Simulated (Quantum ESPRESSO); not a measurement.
# H (I4/mmm): converging a phonon run, part 6 of 8

Wanted: convergence of the phonon frequencies of H (I4/mmm).

Quantum ESPRESSO 7.5; DFT LDA, scalar-relativistic, plane waves, PseudoDojo norm-conserving pseudopotentials.

So far. Step 42 (Linear response at Γ, ecutrho 888 Ry): The highest optical mode lies at 4071.8 cm⁻¹, +0.0 from the run before, and the lowest at 215.1 cm⁻¹. Step 43 (The series together: ecutrho/ecutwfc): The optical modes lie up to 0.0 cm⁻¹ from the reference run of the series, and 0.00 cm⁻¹ in the run next to it. These are the frequencies of ph.x before the sum rule. The relaxed cell has a = 2.812, c = 3.857 Å (conventional setting).

## Step 44: Self-consistent run for the response, conv_thr 0.0001 Ry

The input, scf.in:

```
&CONTROL
  calculation = 'scf'
  prefix      = 'x'
  outdir      = './tmp'
  pseudo_dir  = './pseudo'
  tprnfor     = .true.
  tstress     = .true.
/
&SYSTEM
  ibrav       = 0
  nat         = 2
  ntyp        = 1
  ecutwfc     = 74.0
  occupations = 'fixed'
  nbnd        = 3
/
&ELECTRONS
  conv_thr         = 1.0d-04
  mixing_beta      = 0.7
  electron_maxstep = 100
/
ATOMIC_SPECIES
 H       1.0080  H.upf
CELL_PARAMETERS angstrom
    -1.405886566    1.405886566    1.928668408
     1.405886566   -1.405886566    1.928668408
     1.405886566    1.405886566   -1.928668408
ATOMIC_POSITIONS crystal
 H      0.900180838   0.900180838   0.000000000
 H      0.099819162   0.099819162   0.000000000
K_POINTS automatic
 12 12 12 0 0 0
```

Launch:

```bash
$ OMP_NUM_THREADS=1 mpirun -n 4 pw.x -nk 4 -in scf.in > scf.out
```

Output:

```text
[banners, grids, parts of the stress and lines that vanish by symmetry left out]
[banner, memory and clock lines left out]
Program PWSCF v.7.5

[...]
kinetic-energy cutoff     =      74.0000  Ry
     charge density cutoff     =     296.0000  Ry
     scf convergence threshold =      1.0E-04
[...]
Exchange-correlation= SLA  PW   NOGX NOGC
                           (   1   4   0   0   0   0   0)
[...]
16 Sym. Ops., with inversion, found
[...]
number of k points=   163
[...]
End of self-consistent calculation
[...]
highest occupied, lowest unoccupied level (ev):    -6.1118    1.0648
!    total energy              =      -2.28349297 Ry
[...]
convergence has been achieved in   3 iterations
[...]
atom    1 type  1   force =    -0.00000000   -0.00000000   -0.00026061
     atom    2 type  1   force =     0.00000000    0.00000000    0.00026061
     Total force =     0.000369     Total SCF correction =     0.000180
[...]
total   stress  (Ry/bohr**3)                   (kbar)     P=       -0.36
[...]
XML data file, charge density, pseudopotentials, collected wavefunctions
```

It took 2.4 s on 4 MPI ranks of Arm Neoverse N1, shared host; 9.4 s of CPU time.

## Step 45: Zone-centre response, conv_thr 0.0001 Ry

A loose ground state leaves noise in the wavefunctions that the response inherits.

It starts from a fresh copy of the ground state of step 44.

The input, ph.in:

```
phonons
&INPUTPH
  prefix = 'x'
  outdir = './tmp'
  fildyn = 's.dyn'
  tr2_ph = 1.0d-18
  epsil  = .true.
/
0.000000000000 0.000000000000 0.000000000000
```

Launch:

```bash
$ OMP_NUM_THREADS=1 mpirun -n 4 ph.x -nk 4 -in ph.in > ph.out
```

Output:

```text
[banners, grids, parts of the stress and lines that vanish by symmetry left out]
[banner, memory and clock lines left out]
Program PHONON v.7.5

[...]
Exchange-correlation= PW
                           (   1   4   0   0   0   0   0)
[...]
kinetic-energy cut-off    =      74.0000  Ry
     charge density cut-off    =     296.0000  Ry
     convergence threshold     =      1.0E-18
[...]
Exchange-correlation= PW
                           (   1   4   0   0   0   0   0)
[...]
q = (   0.0000000   0.0000000   0.0000000 )
     17 Sym.Ops. (with q -> -q+G )
     G cutoff =  205.4392  (   8871 G-vectors)     FFT grid: ( 30, 30, 30)
     number of k points=   163
[...]
Mode symmetry, D_4h(4/mmm) point group:
[...]
Dielectric constant
[...]
End of electric fields calculation
          Dielectric constant in cartesian axis
          (       1.878365574       0.000000000       0.000000000 )
[...]
atom    2  H     Mean Z*:       -0.00039
      Ex  (       -0.00034        0.00000        0.00000 )
      Ey  (        0.00000       -0.00034        0.00000 )
      Ez  (        0.00000        0.00000       -0.00048 )
          Effective charges Sum: Mean:       -0.00077
[...]
Effective charges (d Force / dE) in cartesian axis with asr applied:
           atom    1  H     Mean Z*:       -0.00000
[...]
atom    2  H     Mean Z*:        0.00000
[...]
q = (    0.000000000   0.000000000   0.000000000 )
[...]
freq (    1) =      -2.202379 [THz] =     -73.463457 [cm-1]
     freq (    2) =      -2.202379 [THz] =     -73.463457 [cm-1]
     freq (    3) =      -0.360178 [THz] =     -12.014240 [cm-1]
     freq (    4) =       6.124868 [THz] =     204.303605 [cm-1]
     freq (    5) =       6.124868 [THz] =     204.303605 [cm-1]
     freq (    6) =     122.071112 [THz] =    4071.853992 [cm-1]
[...]
Mode symmetry, D_4h(4/mmm) point group:
     freq (   1-   2) =        -73.5  [cm-1]   --> E_u  X_5' M_5'  I
     freq (   3-   3) =        -12.0  [cm-1]   --> A_2u X_4' M_4'  I
     freq (   4-   5) =        204.3  [cm-1]   --> E_g  X_5  M_5   R
     freq (   6-   6) =       4071.9  [cm-1]   --> A_1g X_1  M_1   R
```

It took 23 s on 4 MPI ranks.

## Step 46: Ground state, conv_thr 1e-06 Ry

scf.in: that of step 44 with these lines changed.

```diff
@@ -17,3 +17,3 @@
 &ELECTRONS
-  conv_thr         = 1.0d-04
+  conv_thr         = 1.0d-06
   mixing_beta      = 0.7
```

Launch:

```bash
$ OMP_NUM_THREADS=1 mpirun -n 4 pw.x -nk 4 -in scf.in > scf.out
```

Output:

```text
[banners, grids, parts of the stress and lines that vanish by symmetry left out]
[banner, memory and clock lines left out]
Program PWSCF v.7.5

[...]
kinetic-energy cutoff     =      74.0000  Ry
     charge density cutoff     =     296.0000  Ry
     scf convergence threshold =      1.0E-06
[...]
Exchange-correlation= SLA  PW   NOGX NOGC
                           (   1   4   0   0   0   0   0)
[...]
16 Sym. Ops., with inversion, found
[...]
number of k points=   163
[...]
End of self-consistent calculation
[...]
highest occupied, lowest unoccupied level (ev):    -6.1173    1.0680
!    total energy              =      -2.28349382 Ry
[...]
convergence has been achieved in   4 iterations
[...]
atom    1 type  1   force =     0.00000000    0.00000000    0.00003360
     atom    2 type  1   force =    -0.00000000   -0.00000000   -0.00003360
     Total force =     0.000048     Total SCF correction =     0.000062
[...]
total   stress  (Ry/bohr**3)                   (kbar)     P=       -0.21
[...]
XML data file, charge density, pseudopotentials, collected wavefunctions
```

Elapsed: 3 s, on 4 MPI ranks.

## Step 47: Linear response at Γ, conv_thr 1e-06 Ry

It starts from a fresh copy of the ground state of step 46.

ph.in is that of step 45.

Launch:

```bash
$ OMP_NUM_THREADS=1 mpirun -n 4 ph.x -nk 4 -in ph.in > ph.out
```

Output:

```text
[banners, grids, parts of the stress and lines that vanish by symmetry left out]
[banner, memory and clock lines left out]
Program PHONON v.7.5

[...]
Exchange-correlation= PW
                           (   1   4   0   0   0   0   0)
[...]
kinetic-energy cut-off    =      74.0000  Ry
     charge density cut-off    =     296.0000  Ry
     convergence threshold     =      1.0E-18
[...]
Exchange-correlation= PW
                           (   1   4   0   0   0   0   0)
[...]
q = (   0.0000000   0.0000000   0.0000000 )
     17 Sym.Ops. (with q -> -q+G )
     G cutoff =  205.4392  (   8871 G-vectors)     FFT grid: ( 30, 30, 30)
     number of k points=   163
[...]
Mode symmetry, D_4h(4/mmm) point group:
[...]
Dielectric constant
[...]
End of electric fields calculation
          Dielectric constant in cartesian axis
          (       1.877425252      -0.000000000       0.000000000 )
[...]
atom    2  H     Mean Z*:        0.00019
      Ex  (        0.00017       -0.00000       -0.00000 )
      Ey  (       -0.00000        0.00017       -0.00000 )
      Ez  (       -0.00000       -0.00000        0.00023 )
          Effective charges Sum: Mean:        0.00039
[...]
Effective charges (d Force / dE) in cartesian axis with asr applied:
           atom    1  H     Mean Z*:        0.00000
[...]
atom    2  H     Mean Z*:       -0.00000
[...]
q = (    0.000000000   0.000000000   0.000000000 )
[...]
freq (    1) =       1.150240 [THz] =      38.367862 [cm-1]
     freq (    2) =       1.515139 [THz] =      50.539610 [cm-1]
     freq (    3) =       1.515139 [THz] =      50.539610 [cm-1]
     freq (    4) =       6.603113 [THz] =     220.256141 [cm-1]
     freq (    5) =       6.603113 [THz] =     220.256141 [cm-1]
     freq (    6) =     122.076892 [THz] =    4072.046803 [cm-1]
[...]
Mode symmetry, D_4h(4/mmm) point group:
     freq (   1-   1) =         38.4  [cm-1]   --> A_2u X_4' M_4'  I
     freq (   2-   3) =         50.5  [cm-1]   --> E_u  X_5' M_5'  I
     freq (   4-   5) =        220.3  [cm-1]   --> E_g  X_5  M_5   R
     freq (   6-   6) =       4072.0  [cm-1]   --> A_1g X_1  M_1   R
```

Elapsed: 23 s, on 4 MPI ranks.

## Step 48: Self-consistent run for the response, conv_thr 1e-08 Ry

scf.in: that of step 46 with these lines changed.

```diff
@@ -17,3 +17,3 @@
 &ELECTRONS
-  conv_thr         = 1.0d-06
+  conv_thr         = 1.0d-08
   mixing_beta      = 0.7
```

Launch:

```bash
$ OMP_NUM_THREADS=1 mpirun -n 4 pw.x -nk 4 -in scf.in > scf.out
```

Output:

```text
[banners, grids, parts of the stress and lines that vanish by symmetry left out]
[banner, memory and clock lines left out]
Program PWSCF v.7.5

[...]
kinetic-energy cutoff     =      74.0000  Ry
     charge density cutoff     =     296.0000  Ry
     scf convergence threshold =      1.0E-08
[...]
Exchange-correlation= SLA  PW   NOGX NOGC
                           (   1   4   0   0   0   0   0)
[...]
16 Sym. Ops., with inversion, found
[...]
number of k points=   163
[...]
End of self-consistent calculation
[...]
highest occupied, lowest unoccupied level (ev):    -6.1158    1.0683
!    total energy              =      -2.28349383 Ry
[...]
convergence has been achieved in   5 iterations
[...]
atom    1 type  1   force =    -0.00000000   -0.00000000   -0.00000541
     atom    2 type  1   force =     0.00000000    0.00000000    0.00000541
     Total force =     0.000008     Total SCF correction =     0.000001
[...]
total   stress  (Ry/bohr**3)                   (kbar)     P=       -0.29
[...]
XML data file, charge density, pseudopotentials, collected wavefunctions
```

Wall time 3.2 s (4 MPI ranks).

## Step 49: Zone-centre response, conv_thr 1e-08 Ry

It starts from a fresh copy of the ground state of step 48.

ph.in is that of step 47.

Launch:

```bash
$ OMP_NUM_THREADS=1 mpirun -n 4 ph.x -nk 4 -in ph.in > ph.out
```

Output:

```text
[banners, grids, parts of the stress and lines that vanish by symmetry left out]
[banner, memory and clock lines left out]
Program PHONON v.7.5

[...]
Exchange-correlation= PW
                           (   1   4   0   0   0   0   0)
[...]
kinetic-energy cut-off    =      74.0000  Ry
     charge density cut-off    =     296.0000  Ry
     convergence threshold     =      1.0E-18
[...]
Exchange-correlation= PW
                           (   1   4   0   0   0   0   0)
[...]
q = (   0.0000000   0.0000000   0.0000000 )
     17 Sym.Ops. (with q -> -q+G )
     G cutoff =  205.4392  (   8871 G-vectors)     FFT grid: ( 30, 30, 30)
     number of k points=   163
[...]
Mode symmetry, D_4h(4/mmm) point group:
[...]
Dielectric constant
[...]
End of electric fields calculation
          Dielectric constant in cartesian axis
          (       1.877754894       0.000000000       0.000000000 )
[...]
atom    2  H     Mean Z*:        0.00001
      Ex  (        0.00001       -0.00000       -0.00000 )
      Ey  (       -0.00000        0.00001       -0.00000 )
      Ez  (       -0.00000       -0.00000        0.00001 )
          Effective charges Sum: Mean:        0.00002
[...]
Effective charges (d Force / dE) in cartesian axis with asr applied:
           atom    1  H     Mean Z*:       -0.00000
[...]
atom    2  H     Mean Z*:        0.00000
[...]
q = (    0.000000000   0.000000000   0.000000000 )
[...]
freq (    1) =       0.233231 [THz] =       7.779733 [cm-1]
     freq (    2) =       0.233231 [THz] =       7.779733 [cm-1]
     freq (    3) =       0.252042 [THz] =       8.407220 [cm-1]
     freq (    4) =       6.455283 [THz] =     215.325074 [cm-1]
     freq (    5) =       6.455283 [THz] =     215.325074 [cm-1]
     freq (    6) =     122.070999 [THz] =    4071.850242 [cm-1]
[...]
Mode symmetry, D_4h(4/mmm) point group:
     freq (   1-   2) =          7.8  [cm-1]   --> E_u  X_5' M_5'  I
     freq (   3-   3) =          8.4  [cm-1]   --> A_2u X_4' M_4'  I
     freq (   4-   5) =        215.3  [cm-1]   --> E_g  X_5  M_5   R
     freq (   6-   6) =       4071.9  [cm-1]   --> A_1g X_1  M_1   R
```

Wall time 23 s (4 MPI ranks).

## Step 50: Ground state, conv_thr 1e-10 Ry

scf.in: that of step 48 with these lines changed.

```diff
@@ -17,3 +17,3 @@
 &ELECTRONS
-  conv_thr         = 1.0d-08
+  conv_thr         = 1.0d-10
   mixing_beta      = 0.7
```

Launch:

```bash
$ OMP_NUM_THREADS=1 mpirun -n 4 pw.x -nk 4 -in scf.in > scf.out
```

Output:

```text
[banners, grids, parts of the stress and lines that vanish by symmetry left out]
[banner, memory and clock lines left out]
Program PWSCF v.7.5

[...]
kinetic-energy cutoff     =      74.0000  Ry
     charge density cutoff     =     296.0000  Ry
     scf convergence threshold =      1.0E-10
[...]
Exchange-correlation= SLA  PW   NOGX NOGC
                           (   1   4   0   0   0   0   0)
[...]
16 Sym. Ops., with inversion, found
[...]
number of k points=   163
[...]
End of self-consistent calculation
[...]
highest occupied, lowest unoccupied level (ev):    -6.1159    1.0682
!    total energy              =      -2.28349383 Ry
[...]
convergence has been achieved in   6 iterations
[...]
atom    1 type  1   force =    -0.00000000   -0.00000000   -0.00000688
     atom    2 type  1   force =     0.00000000    0.00000000    0.00000688
     Total force =     0.000010     Total SCF correction =     0.000001
[...]
total   stress  (Ry/bohr**3)                   (kbar)     P=       -0.30
[...]
XML data file, charge density, pseudopotentials, collected wavefunctions
```

Run time: 3.5 s. Hardware: 4 MPI ranks; 14 s of CPU time.

## Step 51: Zone-centre response, conv_thr 1e-10 Ry

It starts from a fresh copy of the ground state of step 50.

ph.in is that of step 49.

Launch:

```bash
$ OMP_NUM_THREADS=1 mpirun -n 4 ph.x -nk 4 -in ph.in > ph.out
```

Output:

```text
[banners, grids, parts of the stress and lines that vanish by symmetry left out]
[banner, memory and clock lines left out]
Program PHONON v.7.5

[...]
Exchange-correlation= PW
                           (   1   4   0   0   0   0   0)
[...]
kinetic-energy cut-off    =      74.0000  Ry
     charge density cut-off    =     296.0000  Ry
     convergence threshold     =      1.0E-18
[...]
Exchange-correlation= PW
                           (   1   4   0   0   0   0   0)
[...]
q = (   0.0000000   0.0000000   0.0000000 )
     17 Sym.Ops. (with q -> -q+G )
     G cutoff =  205.4392  (   8871 G-vectors)     FFT grid: ( 30, 30, 30)
     number of k points=   163
[...]
Mode symmetry, D_4h(4/mmm) point group:
[...]
Dielectric constant
[...]
End of electric fields calculation
          Dielectric constant in cartesian axis
          (       1.877745899      -0.000000000      -0.000000000 )
[...]
atom    2  H     Mean Z*:        0.00002
      Ex  (        0.00002       -0.00000       -0.00000 )
      Ey  (       -0.00000        0.00002       -0.00000 )
      Ez  (       -0.00000        0.00000        0.00002 )
          Effective charges Sum: Mean:        0.00004
[...]
Effective charges (d Force / dE) in cartesian axis with asr applied:
           atom    1  H     Mean Z*:       -0.00000
[...]
atom    2  H     Mean Z*:        0.00000
[...]
q = (    0.000000000   0.000000000   0.000000000 )
[...]
freq (    1) =       0.134600 [THz] =       4.489759 [cm-1]
     freq (    2) =       0.190476 [THz] =       6.353583 [cm-1]
     freq (    3) =       0.190476 [THz] =       6.353583 [cm-1]
     freq (    4) =       6.451190 [THz] =     215.188542 [cm-1]
     freq (    5) =       6.451190 [THz] =     215.188542 [cm-1]
     freq (    6) =     122.070844 [THz] =    4071.845071 [cm-1]
[...]
Mode symmetry, D_4h(4/mmm) point group:
     freq (   1-   1) =          4.5  [cm-1]   --> A_2u X_4' M_4'  I
     freq (   2-   3) =          6.4  [cm-1]   --> E_u  X_5' M_5'  I
     freq (   4-   5) =        215.2  [cm-1]   --> E_g  X_5  M_5   R
     freq (   6-   6) =       4071.8  [cm-1]   --> A_1g X_1  M_1   R
```

Elapsed: 23 s, on 4 MPI ranks.

The highest optical mode lies at 4071.8 cm⁻¹, +0.0 from the run before, and the lowest at 215.2 cm⁻¹; 29 response iterations.

## Step 52: Self-consistent run for the response, conv_thr 1e-12 Ry

scf.in: that of step 50 with these lines changed.

```diff
@@ -17,3 +17,3 @@
 &ELECTRONS
-  conv_thr         = 1.0d-10
+  conv_thr         = 1.0d-12
   mixing_beta      = 0.7
```

Launch:

```bash
$ OMP_NUM_THREADS=1 mpirun -n 4 pw.x -nk 4 -in scf.in > scf.out
```

Output:

```text
[banners, grids, parts of the stress and lines that vanish by symmetry left out]
[banner, memory and clock lines left out]
Program PWSCF v.7.5

[...]
kinetic-energy cutoff     =      74.0000  Ry
     charge density cutoff     =     296.0000  Ry
     scf convergence threshold =      1.0E-12
[...]
Exchange-correlation= SLA  PW   NOGX NOGC
                           (   1   4   0   0   0   0   0)
[...]
16 Sym. Ops., with inversion, found
[...]
number of k points=   163
[...]
End of self-consistent calculation
[...]
highest occupied, lowest unoccupied level (ev):    -6.1158    1.0683
!    total energy              =      -2.28349383 Ry
[...]
convergence has been achieved in   7 iterations
[...]
atom    1 type  1   force =     0.00000000    0.00000000   -0.00000768
     atom    2 type  1   force =    -0.00000000   -0.00000000    0.00000768
     Total force =     0.000011     Total SCF correction =     0.000000
[...]
total   stress  (Ry/bohr**3)                   (kbar)     P=       -0.30
[...]
XML data file, charge density, pseudopotentials, collected wavefunctions
```

The job ended after 4 s (4 MPI ranks).

## Step 53: Linear response at Γ, conv_thr 1e-12 Ry

It starts from a fresh copy of the ground state of step 52.

ph.in is that of step 51.

Launch:

```bash
$ OMP_NUM_THREADS=1 mpirun -n 4 ph.x -nk 4 -in ph.in > ph.out
```

Output:

```text
[banners, grids, parts of the stress and lines that vanish by symmetry left out]
[banner, memory and clock lines left out]
Program PHONON v.7.5

[...]
Exchange-correlation= PW
                           (   1   4   0   0   0   0   0)
[...]
kinetic-energy cut-off    =      74.0000  Ry
     charge density cut-off    =     296.0000  Ry
     convergence threshold     =      1.0E-18
[...]
Exchange-correlation= PW
                           (   1   4   0   0   0   0   0)
[...]
q = (   0.0000000   0.0000000   0.0000000 )
     17 Sym.Ops. (with q -> -q+G )
     G cutoff =  205.4392  (   8871 G-vectors)     FFT grid: ( 30, 30, 30)
     number of k points=   163
[...]
Mode symmetry, D_4h(4/mmm) point group:
[...]
Dielectric constant
[...]
End of electric fields calculation
          Dielectric constant in cartesian axis
          (       1.877751004       0.000000000       0.000000000 )
[...]
atom    2  H     Mean Z*:        0.00002
      Ex  (        0.00002       -0.00000       -0.00000 )
      Ey  (       -0.00000        0.00002       -0.00000 )
      Ez  (        0.00000        0.00000        0.00001 )
          Effective charges Sum: Mean:        0.00003
[...]
Effective charges (d Force / dE) in cartesian axis with asr applied:
           atom    1  H     Mean Z*:        0.00000
[...]
atom    2  H     Mean Z*:       -0.00000
[...]
q = (    0.000000000   0.000000000   0.000000000 )
[...]
freq (    1) =      -0.022659 [THz] =      -0.755837 [cm-1]
     freq (    2) =      -0.022659 [THz] =      -0.755837 [cm-1]
     freq (    3) =       0.019240 [THz] =       0.641786 [cm-1]
     freq (    4) =       6.448842 [THz] =     215.110229 [cm-1]
     freq (    5) =       6.448842 [THz] =     215.110229 [cm-1]
     freq (    6) =     122.070774 [THz] =    4071.842743 [cm-1]
[...]
Mode symmetry, D_4h(4/mmm) point group:
     freq (   1-   2) =         -0.8  [cm-1]   --> E_u  X_5' M_5'  I
     freq (   3-   3) =          0.6  [cm-1]   --> A_2u X_4' M_4'  I
     freq (   4-   5) =        215.1  [cm-1]   --> E_g  X_5  M_5   R
     freq (   6-   6) =       4071.8  [cm-1]   --> A_1g X_1  M_1   R
```

Run time: 23 s. Hardware: 4 MPI ranks.

The highest optical mode lies at 4071.8 cm⁻¹, -0.0 from the run before, and the lowest at 215.1 cm⁻¹; 29 response iterations.

## Step 54: The series together: conv_thr

No sum rule. Series, by row:

```csv
conv_thr (Ry),mode 1 (cm⁻¹),mode 2 (cm⁻¹),mode 3 (cm⁻¹),mode 4 (cm⁻¹),mode 5 (cm⁻¹),mode 6 (cm⁻¹),mean ε∞,pressure (GPa),CPU time (s)
1.00e-4,-73.46,-73.46,-12.01,204.3,204.3,4072,2.015,-0.04,100.7
1.00e-6,38.37,50.54,50.54,220.3,220.3,4072,2.014,-0.02,103.7
1.00e-8,7.78,7.78,8.41,215.3,215.3,4072,2.015,-0.03,102.8
1.00e-10,4.49,6.35,6.35,215.2,215.2,4072,2.015,-0.03,105
1.00e-12,-0.76,-0.76,0.64,215.1,215.1,4072,2.015,-0.03,106.4
```

Shifts of the modes along the series. Table of frequency less that of the tightest run by log10 conv_thr:

```csv
log10 conv_thr,optical mode 1 (cm⁻¹),optical mode 3 (cm⁻¹)
-12.00,0,0
-10.00,0.08,0.01
-8.00,0.22,0.01
-6.00,5.15,0.21
-4.00,-10.8,0.01
```

The optical modes lie up to 10.8 cm⁻¹ from the reference run of the series, and 0.08 cm⁻¹ in the run next to it. These are the frequencies of ph.x before the sum rule.

(Part 6 of 8 ends here.)

[Host names and launcher messages were left out of these logs when they were recorded.]

[Logs are printed without paths, hosts, clocks, repeated set-up lines and the standing remarks that a program may print on its own settings, such as how far it seeks lower states.]

[Hosts, paths, dates, database ids (printed as entryN), source tags and the programs' standing remarks are cut or masked in the printed files.]
